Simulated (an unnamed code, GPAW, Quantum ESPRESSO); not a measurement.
**AlP: valence-band photoemission**

Wanted: projected DOS of AlP, weighted into photoemission and X-ray emission spectra, at several levels of theory.

Program: unnamed code, Quantum ESPRESSO 7.5 and GPAW 26.7.0. Level of theory: DFT, PBE, plane-wave PAW, default files, scalar-relativistic, in the first sound run; inputs show where later runs differ. Results are calculated unless marked as measured.

The database entry behind the starting cell differs from later determinations by our own check (0.1 to 0.3 % short, probably kX units), so it need not match the best structure at ambient conditions.

## Step 1: Set-up

Symmetry: F-43m, No. 216, cubic system. Conventional cell: a = 5.451 Å, b = 5.451 Å, c = 5.451 Å, α = 90.00°, β = 90.00°, γ = 90.00°. P has 4 Al at 2.36 Å nearest. Al has 4 P at 2.36 Å nearest. Farther neighbours are not listed.

Structure file:

```cif
data_structure
_symmetry_space_group_name_H-M 'P 1'
_symmetry_Int_Tables_number 1
_cell_length_a 3.8544
_cell_length_b 3.8544
_cell_length_c 3.8544
_cell_angle_alpha 60.000
_cell_angle_beta 60.000
_cell_angle_gamma 60.000
_cell_volume 40.49
loop_
_atom_site_label
_atom_site_type_symbol
_atom_site_fract_x
_atom_site_fract_y
_atom_site_fract_z
_atom_site_occupancy
P1 P 0.75000 0.75000 0.75000 1
Al2 Al 0.00000 0.00000 0.00000 1
```

## Step 2: Self-consistent run, DOS and bands

First the ground state, then the DOS by atom and shell, which the cross sections turn into spectra. The DOS is taken on a denser mesh than the density.

Contents of input.yaml:

```yaml
crystal:
  lattice:
    - [0.0, 2.7255, 2.7255]
    - [2.7255, 0.0, 2.7255]
    - [2.7255, 2.7255, 0.0]
  atoms:
    - { symbol: P, position: [0.75, 0.75, 0.75] }
    - { symbol: Al, position: [0.0, 0.0, 0.0] }
kpoints:
  mp_grid: { grid: [10, 10, 10] }
  band_path:
    path:
      - [[0.0, 0.0, 0.0], [-0.5, -0.5, 0.0], [-0.375, -0.375, 0.25]]
      - [[-0.375, 0.0, 0.375], [0.0, 0.0, 0.0], [0.0, 0.0, 0.5], [-0.5, -0.25, 0.25], [-0.5, -0.5, 0.0]]
    npoints: 15
scf:
  occupations: { method: fermi_dirac, width: 0.02 }
  n_extra_bands: 8
hamiltonian:
  xc: pbe
  pseudopotentials: { kind: paw }
output:
  forces: true
  stress: true
  dos:
    projected: true
    de: 0.05
    e_range: [-30, 12]
    nscf_kmesh: { grid: [16, 16, 16] }
  fatbands: true
```

Command:

```console
> dft run input.yaml --threads 4 --pin off --max-ram 8192MiB --backend cpu --events-out ev --progress --plain --runs-dir out
```

Numbers of over 12 decimals in the logs are rounded to 6 here.

The program printed:

```text
scf.n_extra_bands = 8 over 4 filled bands (N_el = 8.0): the run solves 12 bands
Engine: dft, x86_64-unknown-linux-gnu
Pseudopotentials: kind: paw
Pseudopotential: P, paw, valence charge 5, recommended cutoff 420 eV (normal), P.paw
Pseudopotential: Al, paw, valence charge 3, recommended cutoff 420 eV (normal), Al.paw
Functional definition: PBE
  parameter kappa = 0.804
  parameter beta = 0.066725
  exchange = pbe_x(kappa = kappa, mu = beta*pi^2/3)
  correlation = pbe_c(beta = beta)
Crystal: 2 atoms, lattice volume = 40.492 Å³
Basis set: ecut = 420 eV, 749 PW (Γ), exchange–correlation on 54×54×54 points (8 copies of the dense FFT grid, shifted against one another)
Bands: 12, of which v1, the nominal top of the filled ones, is band 4 counted from 1 (3 counted from 0)
Symmetry: 24 space group operations
Space group: F-43m (ITA 216), of the structure as read, at distance tolerance 3.4e-5 Å
k-points: 47 of 1000 (time reversal used)
Non-local potential: P, projectors of the file, l = 0: 2, l = 1: 2, l = 2: 2
Non-local potential: Al, projectors of the file, l = 0: 2, l = 1: 2, l = 2: 1
PAW form: soft (Blöchl's): semilocal exchange-correlation on the pseudo side does not see the compensation charge
PAW one-centre angular grid: P, 110 points (default); XC on 64 Gauss nodes
PAW one-centre angular grid: Al, 110 points (default); XC on 64 Gauss nodes
Initial density: superposition of atomic densities (neutral atoms: chi_scale 0, normalization atom), corrected by the library's trained network
Initial wavefunctions: pseudopotential atomic-orbital guess
Functional: x = pbe(κ = 0.804, μ = 0.219515), c = pbe(β = 0.066725)
SCF iter   1: F=—  HF=-1294.433583 eV  |F-HF|=—  |Δ(HF+E_count)|=         —  Δρ=1.25e-3  dr2=1.00e-3  ethr=1.77e-3  ⟨swp⟩=6.3  Hψ=4577  notcnv=0
preconditioner: auto → none  [insulator: Δε(μ)=1.557 eV  Ē_g=13.081 eV  σ=0.020 eV  W_gap=1.00  n_scr=8 (ndim 8)  ℏωp=16.5 eV  f_vac=0.000  D(μ)=0.00/eV (n_scr^D=0)  ε∞_Penn≈2.6]
SCF iter   2: F=—  HF=-1294.433426 eV  |F-HF|=—  |Δ(HF+E_count)|=   1.57e-4  Δρ=3.72e-4  dr2=4.47e-5  ethr=1.25e-5  ⟨swp⟩=2.2  Hψ=1316  notcnv=0  defer=120
SCF iter   3: F=—  HF=-1294.433487 eV  |F-HF|=—  |Δ(HF+E_count)|=   6.11e-5  Δρ=1.48e-4  dr2=5.46e-6  ethr=5.59e-7  ⟨swp⟩=2.3  Hψ=613  notcnv=0  defer=120
SCF iter   4: F=—  HF=-1294.433497 eV  |F-HF|=—  |Δ(HF+E_count)|=   9.46e-6  Δρ=2.67e-5  dr2=4.50e-7  ethr=6.82e-8  ⟨swp⟩=2.3  Hψ=619  notcnv=0  defer=120
iter 5 did not close the SCF: its close was put off for the readings that it lacked (scf_convergence_deferred on its scf_iter line)
SCF iter   5: F=-1294.433496 eV  HF=-1294.433496 eV  |F-HF|=1.47e-9  |Δ(HF+E_count)|=   1.61e-7  Δρ=5.34e-6  dr2=8.96e-9  ethr=5.62e-9  ⟨swp⟩=2.7  Hψ=613  notcnv=0  defer=120
SCF iter   6: F=-1294.433496 eV  HF=-1294.433496 eV  |F-HF|=6.52e-10  |Δ(HF+E_count)|=   4.45e-9  Δρ=1.36e-6  dr2=1.06e-9  ethr=1.12e-10  ⟨swp⟩=7.4  Hψ=3530  notcnv=0
SCF 1 converged in 6 iterations: F = -1294.433496 eV  dr2 = 1.06e-9
  greatest PAW one-centre occupation: 0.781 electrons in one spin orbital (limit 2), on the P atom at site 0 (counted from 0), in its partial waves of l = 0
NSCF: frozen V_eff on 92 k-points
NSCF: frozen V_eff on 145 k-points
SCF converged after 6 iterations
Free energy (F): -1294.433496 eV
Harris-Foulkes:  -1294.433496 eV  (|F-HF|=6.52e-10)
Internal energy: -1294.433496 eV  (E = F + TS)
E sigma→0 (E₀):  -1294.433496 eV
Fermi energy:    5.878973 eV
--- Per-component energies (eV) ---
  E_band       = 5.121752
  E_kinetic    = 94.097890
  E_local      = -81.840805  (includes V_loc(G=0)·N_el)
  E_nonlocal   = 44.716121
  E_hartree    = 24.885885
  E_xc         = -101.668222
  E_vxc        = -90.226689  (∫ρ·V_xc dr)
  E_paw        = -1036.950451  (= ΣΔE_a)
  E_vpaw       = -11.396410  (= ΣTr[D̂ρ^β])
  E_aug_tail   = 0.000001  (compensation charges beyond the density's cutoff)
  E_ewald      = -237.673915
  E_smearing   = -0.000000  (= −TS)
  E_closure    = 0.000000  (closes the sum)
  Σ components = -1294.433496   (vs F -1294.433496, Δ=0.00e0)
--- Forces (eV/Å), atoms counted from 1 ---
  atom   1  P      0.00000000    -0.00000000     0.00000000
  atom   2  Al    -0.00000000     0.00000000     0.00000000
  max |Σ_I F_I| component: 7.40e-17 eV/Å
--- Stress (GPa, compression-positive) ---
        2.738178       0.000000      -0.000000
       -0.000000       2.738178       0.000000
       -0.000000       0.000000       2.738178
  P = ⅓ Tr σ = 2.7382 GPa (27.382 kbar)
--- Band table (eV; the first three rows and the last of 47) ---
  k-point 0: bands = [-6.4361, 5.0919, 5.0919, 5.0919, 8.4421, 9.6628, 9.6628, 9.6628, ... 4 higher]
  k-point 1: bands = [-6.3248, 4.2359, 4.9930, 4.9930, 8.8279, 9.8559, 9.8559, 9.9406, ... 4 higher]
  k-point 2: bands = [-6.0027, 2.6907, 4.7687, 4.7687, 8.6319, 10.1913, 10.1913, 11.2943, ... 4 higher]
  k-point 46: bands = [-4.0338, 0.1154, 2.0099, 2.3234, 8.9442, 10.0653, 12.0530, 12.3033, ... 4 higher]
```

Elapsed: 2.3 s, on 4 threads of INTEL XEON PLATINUM 8581C at 2.10GHz (Emerald Rapids), shared host; peak memory 0.39 GiB.

In the SCF lines HF is the Harris–Foulkes energy and dr2 the Hartree energy of the density residual, in eV; the loop may stop once dr2 is under the threshold and the program's other checks hold. Hψ counts applications of the Hamiltonian.

This step gave:

```
free energy                                    : -1294.4335 eV
Fermi energy                                   : 5.879 eV
symmetry operations                            : 24
pressure                                       : 2.738 GPa
gap on the k-mesh                              : 1.572 eV
zero of energy                                 : valence-band maximum
share of occupied states in no projected shell : 0.0075 of the occupied states in the window
gap on the path                                : 1.572 eV
least direct gap on the path                   : 3.350 eV
valence top on path                            : 0 eV
```

The electronic bands at the labelled points (eV, zero at the valence-band maximum; v1 is the highest filled band, c1 the lowest empty one):

| point | v4 | v3 | v2 | v1 | c1 | c2 | c3 | c4 |
| --- | --- | --- | --- | --- | --- | --- | --- | --- |
| Γ | -11.53 | 0.00 | 0.00 | 0.00 | 3.35 | 4.57 | 4.57 | 4.57 |
| 0.47 of the way | -10.75 | -2.65 | -1.19 | -1.19 | 3.01 | 4.29 | 6.83 | 6.83 |
| X | -9.17 | -5.32 | -2.11 | -2.11 | 1.57 | 2.47 | 11.11 | 11.11 |
| 0.53 of the way | -9.16 | -5.22 | -2.75 | -2.00 | 1.98 | 3.31 | 9.88 | 10.22 |
| U | -9.20 | -5.03 | -3.43 | -1.74 | 2.43 | 5.12 | 8.47 | 8.76 |
| jump to K | -9.20 | -5.03 | -3.43 | -1.74 | 2.43 | 5.12 | 8.47 | 8.76 |
| 0.53 of the way | -10.67 | -3.21 | -1.76 | -0.35 | 4.36 | 5.14 | 5.40 | 6.19 |
| Γ | -11.53 | 0.00 | 0.00 | 0.00 | 3.35 | 4.57 | 4.57 | 4.57 |
| 0.53 of the way | -10.78 | -3.43 | -0.48 | -0.48 | 3.29 | 5.15 | 5.15 | 7.21 |
| L | -9.84 | -5.54 | -0.76 | -0.76 | 2.84 | 4.82 | 4.82 | 8.29 |
| 0.47 of the way | -9.56 | -5.22 | -2.46 | -1.40 | 3.93 | 4.48 | 6.66 | 7.86 |
| W | -9.12 | -4.93 | -3.19 | -2.82 | 4.32 | 5.96 | 6.14 | 6.40 |
| 0.47 of the way | -9.14 | -5.13 | -2.71 | -2.55 | 2.78 | 3.73 | 8.46 | 8.83 |
| X | -9.17 | -5.32 | -2.11 | -2.11 | 1.57 | 2.47 | 11.11 | 11.11 |

Of the projections kept (P s, P p, Al s, Al p, not projected), the largest for each band there; the rest of the weight can lie on other orbitals:

```
point        v4        v3        v2        v1         c1                  c2         c3                  c4
    Γ  P s 0.53  P p 0.91  P p 0.91  P p 0.91  Al s 0.52           Al p 0.87  Al p 0.87           Al p 0.87
    X  P s 0.69  P p 0.63  P p 0.68  P p 0.68  Al p 0.62           Al s 0.42  Al p 0.64           Al p 0.64
    U  P s 0.68  P p 0.58  P p 0.60  P p 0.71  Al p 0.44  not projected 0.42  Al p 0.52  not projected 0.63
    K  P s 0.68  P p 0.58  P p 0.60  P p 0.71  Al p 0.44  not projected 0.42  Al p 0.52  not projected 0.63
    Γ  P s 0.53  P p 0.91  P p 0.91  P p 0.91  Al s 0.52           Al p 0.87  Al p 0.87           Al p 0.87
    L  P s 0.61  P p 0.55  P p 0.80  P p 0.80  Al s 0.37           Al p 0.62  Al p 0.62  not projected 0.62
```

The electronic bands as a text plot (rows in eV, shown from -8.0 to 4.6 only):

```
    4.3 |++++ +                 +++++++             ++  ++++
    3.8 | + ++ +        +     ++    ++  ++++         +++    ++
    3.3 |+    + ++     +    ++        ++    +++    ++         +
    2.7 |      +  +++ +   ++                   ++++          + ++
    2.2 |       +++  +  ++                                    +
    1.7 |          +++++                                       ++
    1.2 |
    0.6 |
    0.1 |*                         *******
   -0.4 | ***                  **** *** * *****
   -0.9 |  * **              **   ***    *     ******
   -1.5 |   ** **         ***    * *               ****
   -2.0 |        *********      * *       *          * **       *
   -2.5 |     *        *       * *         *          *  *  ****
   -3.0 |      *        *    **             *          ******
   -3.5 |       *        ****   *
   -4.1 |        *             *             *
   -4.6 |         *         ***               *
   -5.1 |          *********                   **    ************
   -5.6 |                                        ****
   -6.2 |
   -6.7 |
   -7.2 |
   -7.7 |
         Γ           X  U|K            Γ         L        W     X
```

The DOS has structure finer than the step of the table below, so its rows give means over 1 eV, whole bins alone (the curve runs from -13.0 to 11.5 eV). Peaks (eV: height): total -5.0: 3.30, -2.0: 1.77, 3.8: 1.88, 4.9: 2.61; P 3p -5.0: 1.85, -0.9: 1.25, 3.9: 0.368, 4.9: 0.380; Al 3p -9.2: 0.517, -2.1: 0.493, 3.8: 0.641, 4.9: 1.22; P 3s -9.2: 1.15, 3.5: 0.226; Al 3s -9.8: 0.172, -5.0: 1.11, 3.5: 0.391, 4.9: 0.247.

The DOS by E, zero at the valence-band maximum; means over each step; values in states/eV/cell:

| E (eV) | total | P 3p | Al 3p | P 3s | Al 3s |
| --- | --- | --- | --- | --- | --- |
| -12 | 0.00277 | 1.6e-5 | 1.1e-4 | 0.00144 | 0.00120 |
| -11 | 0.337 | 0.00962 | 0.0690 | 0.168 | 0.0898 |
| -10 | 1.06 | 0.0269 | 0.285 | 0.609 | 0.133 |
| -9 | 0.602 | 0.00533 | 0.179 | 0.395 | 0.0207 |
| -8 | 0 | 0 | 0 | 0 | 0 |
| -7 | 0 | 0 | 0 | 0 | 0 |
| -6 | 0.00662 | 0.00364 | 0.00141 | 6.3e-5 | 0.00147 |
| -5 | 1.26 | 0.706 | 0.132 | 0.0424 | 0.374 |
| -4 | 0.427 | 0.243 | 0.0492 | 0.0465 | 0.0844 |
| -3 | 1.04 | 0.653 | 0.284 | 0.0349 | 0.0637 |
| -2 | 1.58 | 1.06 | 0.426 | 0.0248 | 0.0535 |
| -1 | 1.45 | 1.10 | 0.302 | 0.00989 | 0.0202 |
| 0 | 0.234 | 0.199 | 0.0290 | 7.9e-4 | 0.00131 |
| 1 | 0 | 0 | 0 | 0 | 0 |
| 2 | 0.181 | 0.0140 | 0.0955 | 0.0336 | 0.0121 |
| 3 | 0.929 | 0.140 | 0.344 | 0.111 | 0.168 |
| 4 | 1.30 | 0.248 | 0.414 | 0.116 | 0.267 |
| 5 | 1.75 | 0.268 | 0.779 | 0.0990 | 0.166 |
| 6 | 1.38 | 0.236 | 0.559 | 0.0605 | 0.104 |
| 7 | 1.13 | 0.193 | 0.389 | 0.0532 | 0.0923 |
| 8 | 1.34 | 0.182 | 0.299 | 0.0363 | 0.0935 |
| 9 | 1.12 | 0.121 | 0.239 | 0.0280 | 0.0466 |
| 10 | 1.19 | 0.117 | 0.235 | 0.0262 | 0.0439 |
| 11 | 1.32 | 0.0759 | 0.156 | 0.0183 | 0.0323 |

Sums over each group's atoms; a table of it gives point samples, which can step over narrow peaks. DOS of the group against E, zero at the valence-band maximum; values in states/eV:

```
E (eV)  P1: P 3p  Al2: Al 3p  P1: P 3s  Al2: Al 3s
   -12         0           0         0           0
   -10    0.0287       0.273     0.579       0.142
    -8         0           0         0           0
    -6         0           0         0           0
    -4     0.225      0.0437    0.0460      0.0767
    -2      1.15       0.472    0.0251      0.0543
     0    0.0965      0.0106    1.9e-4      2.8e-4
     2    0.0103      0.0973    0.0364     0.00849
     4     0.308       0.483     0.110       0.291
     6     0.253       0.580    0.0675       0.113
     8     0.177       0.292    0.0339      0.0895
    10     0.116       0.233    0.0269      0.0451
```

This run's widths, added to any smearing of the DOS itself: Gaussian 0.2 eV, Lorentzian 0.05 eV plus 0.08 an eV of depth. The intensity by binding energy, zero at the valence-band maximum; values in % of the maximum within 13 eV:

| binding energy (eV) | 21.2 eV | 100 eV | 150 eV | 1486.7 eV | 8047.8 eV |
| --- | --- | --- | --- | --- | --- |
| -1.0 | 1.38 | 1.51 | 1.52 | 0.840 | 0.486 |
| -0.5 | 2.25 | 2.39 | 2.41 | 1.19 | 0.607 |
| 0.0 | 12.5 | 12.0 | 12.1 | 4.48 | 1.24 |
| 0.5 | 58.9 | 56.9 | 57.2 | 19.9 | 4.46 |
| 1.0 | 99.8 | 98.8 | 99.1 | 34.7 | 8.28 |
| 1.5 | 97.9 | 99.6 | 99.7 | 36.8 | 10.7 |
| 2.0 | 93.0 | 96.9 | 96.8 | 37.8 | 12.9 |
| 2.5 | 67.2 | 71.6 | 71.5 | 31.4 | 13.5 |
| 3.0 | 57.8 | 62.3 | 62.3 | 29.3 | 13.9 |
| 3.5 | 35.3 | 38.8 | 39.0 | 22.2 | 13.1 |
| 4.0 | 29.1 | 32.5 | 32.9 | 23.5 | 16.3 |
| 4.5 | 45.7 | 49.8 | 50.3 | 36.5 | 25.2 |
| 5.0 | 73.3 | 77.0 | 77.8 | 55.0 | 36.6 |
| 5.5 | 23.7 | 25.4 | 25.7 | 18.0 | 12.0 |
| 6.0 | 6.76 | 7.97 | 8.06 | 6.56 | 4.92 |
| 6.5 | 3.47 | 4.82 | 4.89 | 4.85 | 4.07 |
| 7.0 | 2.42 | 4.20 | 4.28 | 5.09 | 4.62 |
| 7.5 | 2.12 | 4.73 | 4.84 | 6.64 | 6.32 |
| 8.0 | 2.36 | 6.75 | 6.92 | 10.4 | 10.2 |
| 8.5 | 3.64 | 12.7 | 13.1 | 20.9 | 20.8 |
| 9.0 | 8.41 | 33.4 | 34.4 | 56.4 | 56.5 |
| 9.5 | 15.0 | 58.5 | 60.2 | 99.0 | 99.0 |
| 10.0 | 14.1 | 50.4 | 51.8 | 84.5 | 84.1 |
| 10.5 | 10.1 | 33.8 | 34.7 | 56.3 | 55.8 |
| 11.0 | 6.25 | 21.2 | 21.8 | 35.5 | 35.0 |
| 11.5 | - | 11.3 | 11.6 | 19.0 | 18.7 |
| 12.0 | - | 5.63 | 5.78 | 9.32 | 9.18 |
| 12.5 | - | 3.33 | 3.42 | 5.43 | 5.34 |

Maxima picked by a test of local sharpness, so broad peaks and shoulders can be missing; peaks within 0.45 eV of a curve's cut are left out. Valence peaks, by row:

```
photon energy (eV)  binding energy (eV)  height (% of the maximum within 13 eV)  main shell  its share (%)
              21.2                9.656                                   15.52        P 3s          61.76
              21.2                4.956                                   75.18        P 3p          79.36
              21.2                1.006                                     100        P 3p          97.53
               100                9.606                                   59.21        P 3s          78.36
               100                4.956                                   79.03        P 3p          67.39
               100                1.706                                     100        P 3p          83.33
               150                9.606                                   60.89        P 3s          80.19
               150                4.956                                   79.83        P 3p          67.72
               150                1.706                                     100        P 3p          84.57
              1487                9.556                                     100        P 3s          91.87
              1487                4.956                                   56.69       Al 3s          53.17
              1487                1.906                                   38.16        P 3p          70.61
              8048                9.556                                     100        P 3s          94.27
              8048                4.906                                   37.86       Al 3s          69.79
```

Shapes are the site's partial DOS without matrix elements, which overweights lines from ligand s bands. Intensity against emission energy less the core level's binding energy, zero at the valence-band maximum; read off at these points; values in % of the unpolarised maximum:

| emission energy less the core level's binding energy (eV) | P K-beta | P L2,3 | Al K-beta | Al L2,3 |
| --- | --- | --- | --- | --- |
| -12.50 | 0.727 | 5.89 | 5.12 | 3.46 |
| -12.00 | 0.914 | 10.5 | 8.11 | 6.85 |
| -11.50 | 1.22 | 20.4 | 13.9 | 14.0 |
| -11.00 | 1.66 | 37.2 | 23.6 | 23.0 |
| -10.50 | 2.14 | 61.0 | 36.7 | 29.6 |
| -10.08 | 2.43 | 85.1 | 47.8 | 31.6 |
| -10.00 | 2.46 | 89.2 | 49.5 | 31.4 |
| -9.68 | 2.51 | 99.7 | 53.1 | 28.1 |
| -9.58 | 2.49 | 99.7 | 52.9 | 26.3 |
| -9.50 | 2.47 | 98.2 | 52.1 | 24.6 |
| -9.00 | 2.29 | 65.9 | 38.3 | 13.2 |
| -8.50 | 2.30 | 28.8 | 21.3 | 6.25 |
| -8.00 | 2.63 | 12.7 | 11.9 | 3.85 |
| -7.50 | 3.35 | 7.03 | 7.99 | 3.28 |
| -7.00 | 4.71 | 4.62 | 6.69 | 3.70 |
| -6.50 | 7.55 | 3.47 | 7.14 | 5.75 |
| -6.00 | 14.5 | 3.21 | 10.5 | 14.9 |
| -5.50 | 29.7 | 4.75 | 18.7 | 51.7 |
| -5.00 | 45.0 | 8.61 | 27.1 | 98.1 |
| -4.88 | 46.5 | 9.46 | 28.0 | 99.7 |
| -4.50 | 44.8 | 10.7 | 28.0 | 76.0 |
| -4.00 | 40.4 | 9.84 | 30.2 | 39.1 |
| -3.50 | 47.1 | 8.53 | 45.9 | 25.5 |
| -3.00 | 61.6 | 7.73 | 67.8 | 23.8 |
| -2.50 | 77.2 | 6.87 | 85.8 | 22.9 |
| -2.00 | 92.6 | 5.66 | 98.8 | 19.4 |
| -1.78 | 97.3 | 5.04 | 99.9 | 17.2 |
| -1.50 | 99.9 | 4.20 | 95.9 | 14.1 |
| -1.00 | 92.2 | 2.70 | 76.1 | 8.42 |
| -0.50 | 65.4 | 1.46 | 45.3 | 3.91 |
| 0.00 | 32.9 | 0.696 | 19.8 | 1.44 |
| 0.50 | 13.7 | 0.433 | 8.26 | 0.697 |
| 1.00 | 6.86 | 0.359 | 4.56 | 0.525 |

Sums over each group's atoms; left-over states aren't shared out by site. Site centres, by row:

```csv
group,element,shell,occupied states,centre of occupied part (eV),centre up to the window's top (eV)
P1,P,3s,1.332,-9.081,-4.698
P1,P,3p,4.008,-2.533,-0.006206
Al2,Al,3s,0.8439,-5.987,0.3244
Al2,Al,3p,1.756,-4.625,2.532
```

The spectra weight each projected shell by its atomic cross section (Dirac–Hartree–Slater) and angular factor, for linear light with the analyser at 0° from the polarisation. Broadening, on top of any smearing of the DOS itself: a Gaussian of 0.2 eV and a Lorentzian of 0.05 eV plus 0.08 times the binding energy (full widths), Fermi edge at 300 K. Curves are cut 10 eV under the photon energy, above any shell that the free atom's threshold puts out of reach, or at the lower edge of the window: 11.2 eV at 21.2 eV, 13 eV at 100 eV, 13 eV at 150 eV, 13 eV at 1486.7 eV and 13 eV at 8047.8 eV. Dipole terms alone, which is rough above 3 keV; no background, satellites or final-state effects.

Share of each shell in the spectrum's area (%), by photon energy:

| shell | 21.2 eV | 100 eV | 150 eV | 1486.7 eV | 8047.8 eV |
| --- | --- | --- | --- | --- | --- |
| P 3s | 5.9 | 22.5 | 23.4 | 56.1 | 75.6 |
| P 3p | 84.7 | 59.4 | 59.7 | 24.8 | 4.7 |
| Al 3s | 7.6 | 7.7 | 7.8 | 16.6 | 19.3 |
| Al 3p | 1.8 | 10.4 | 9.1 | 2.5 | 0.4 |

At this level the gap is 1.57 eV on the path.

[end of part 1 of 6]

[Logs are printed without paths, hosts, clocks, repeated set-up lines and the standing remarks that a program may print on its own settings, such as how far it seeks lower states.]

[Hosts, paths, dates, database ids (printed as entryN), source tags and the programs' standing remarks are cut or masked in the printed files.]

[Maps of the electrostatic potential energy from the unnamed code leave out the sawtooth potential of an applied field or a dipole correction, so their vacuum need not be flat; work functions include it.]

[Peak lists hold at most the 14 tallest peaks of each spectrum; further lines can be left out.]
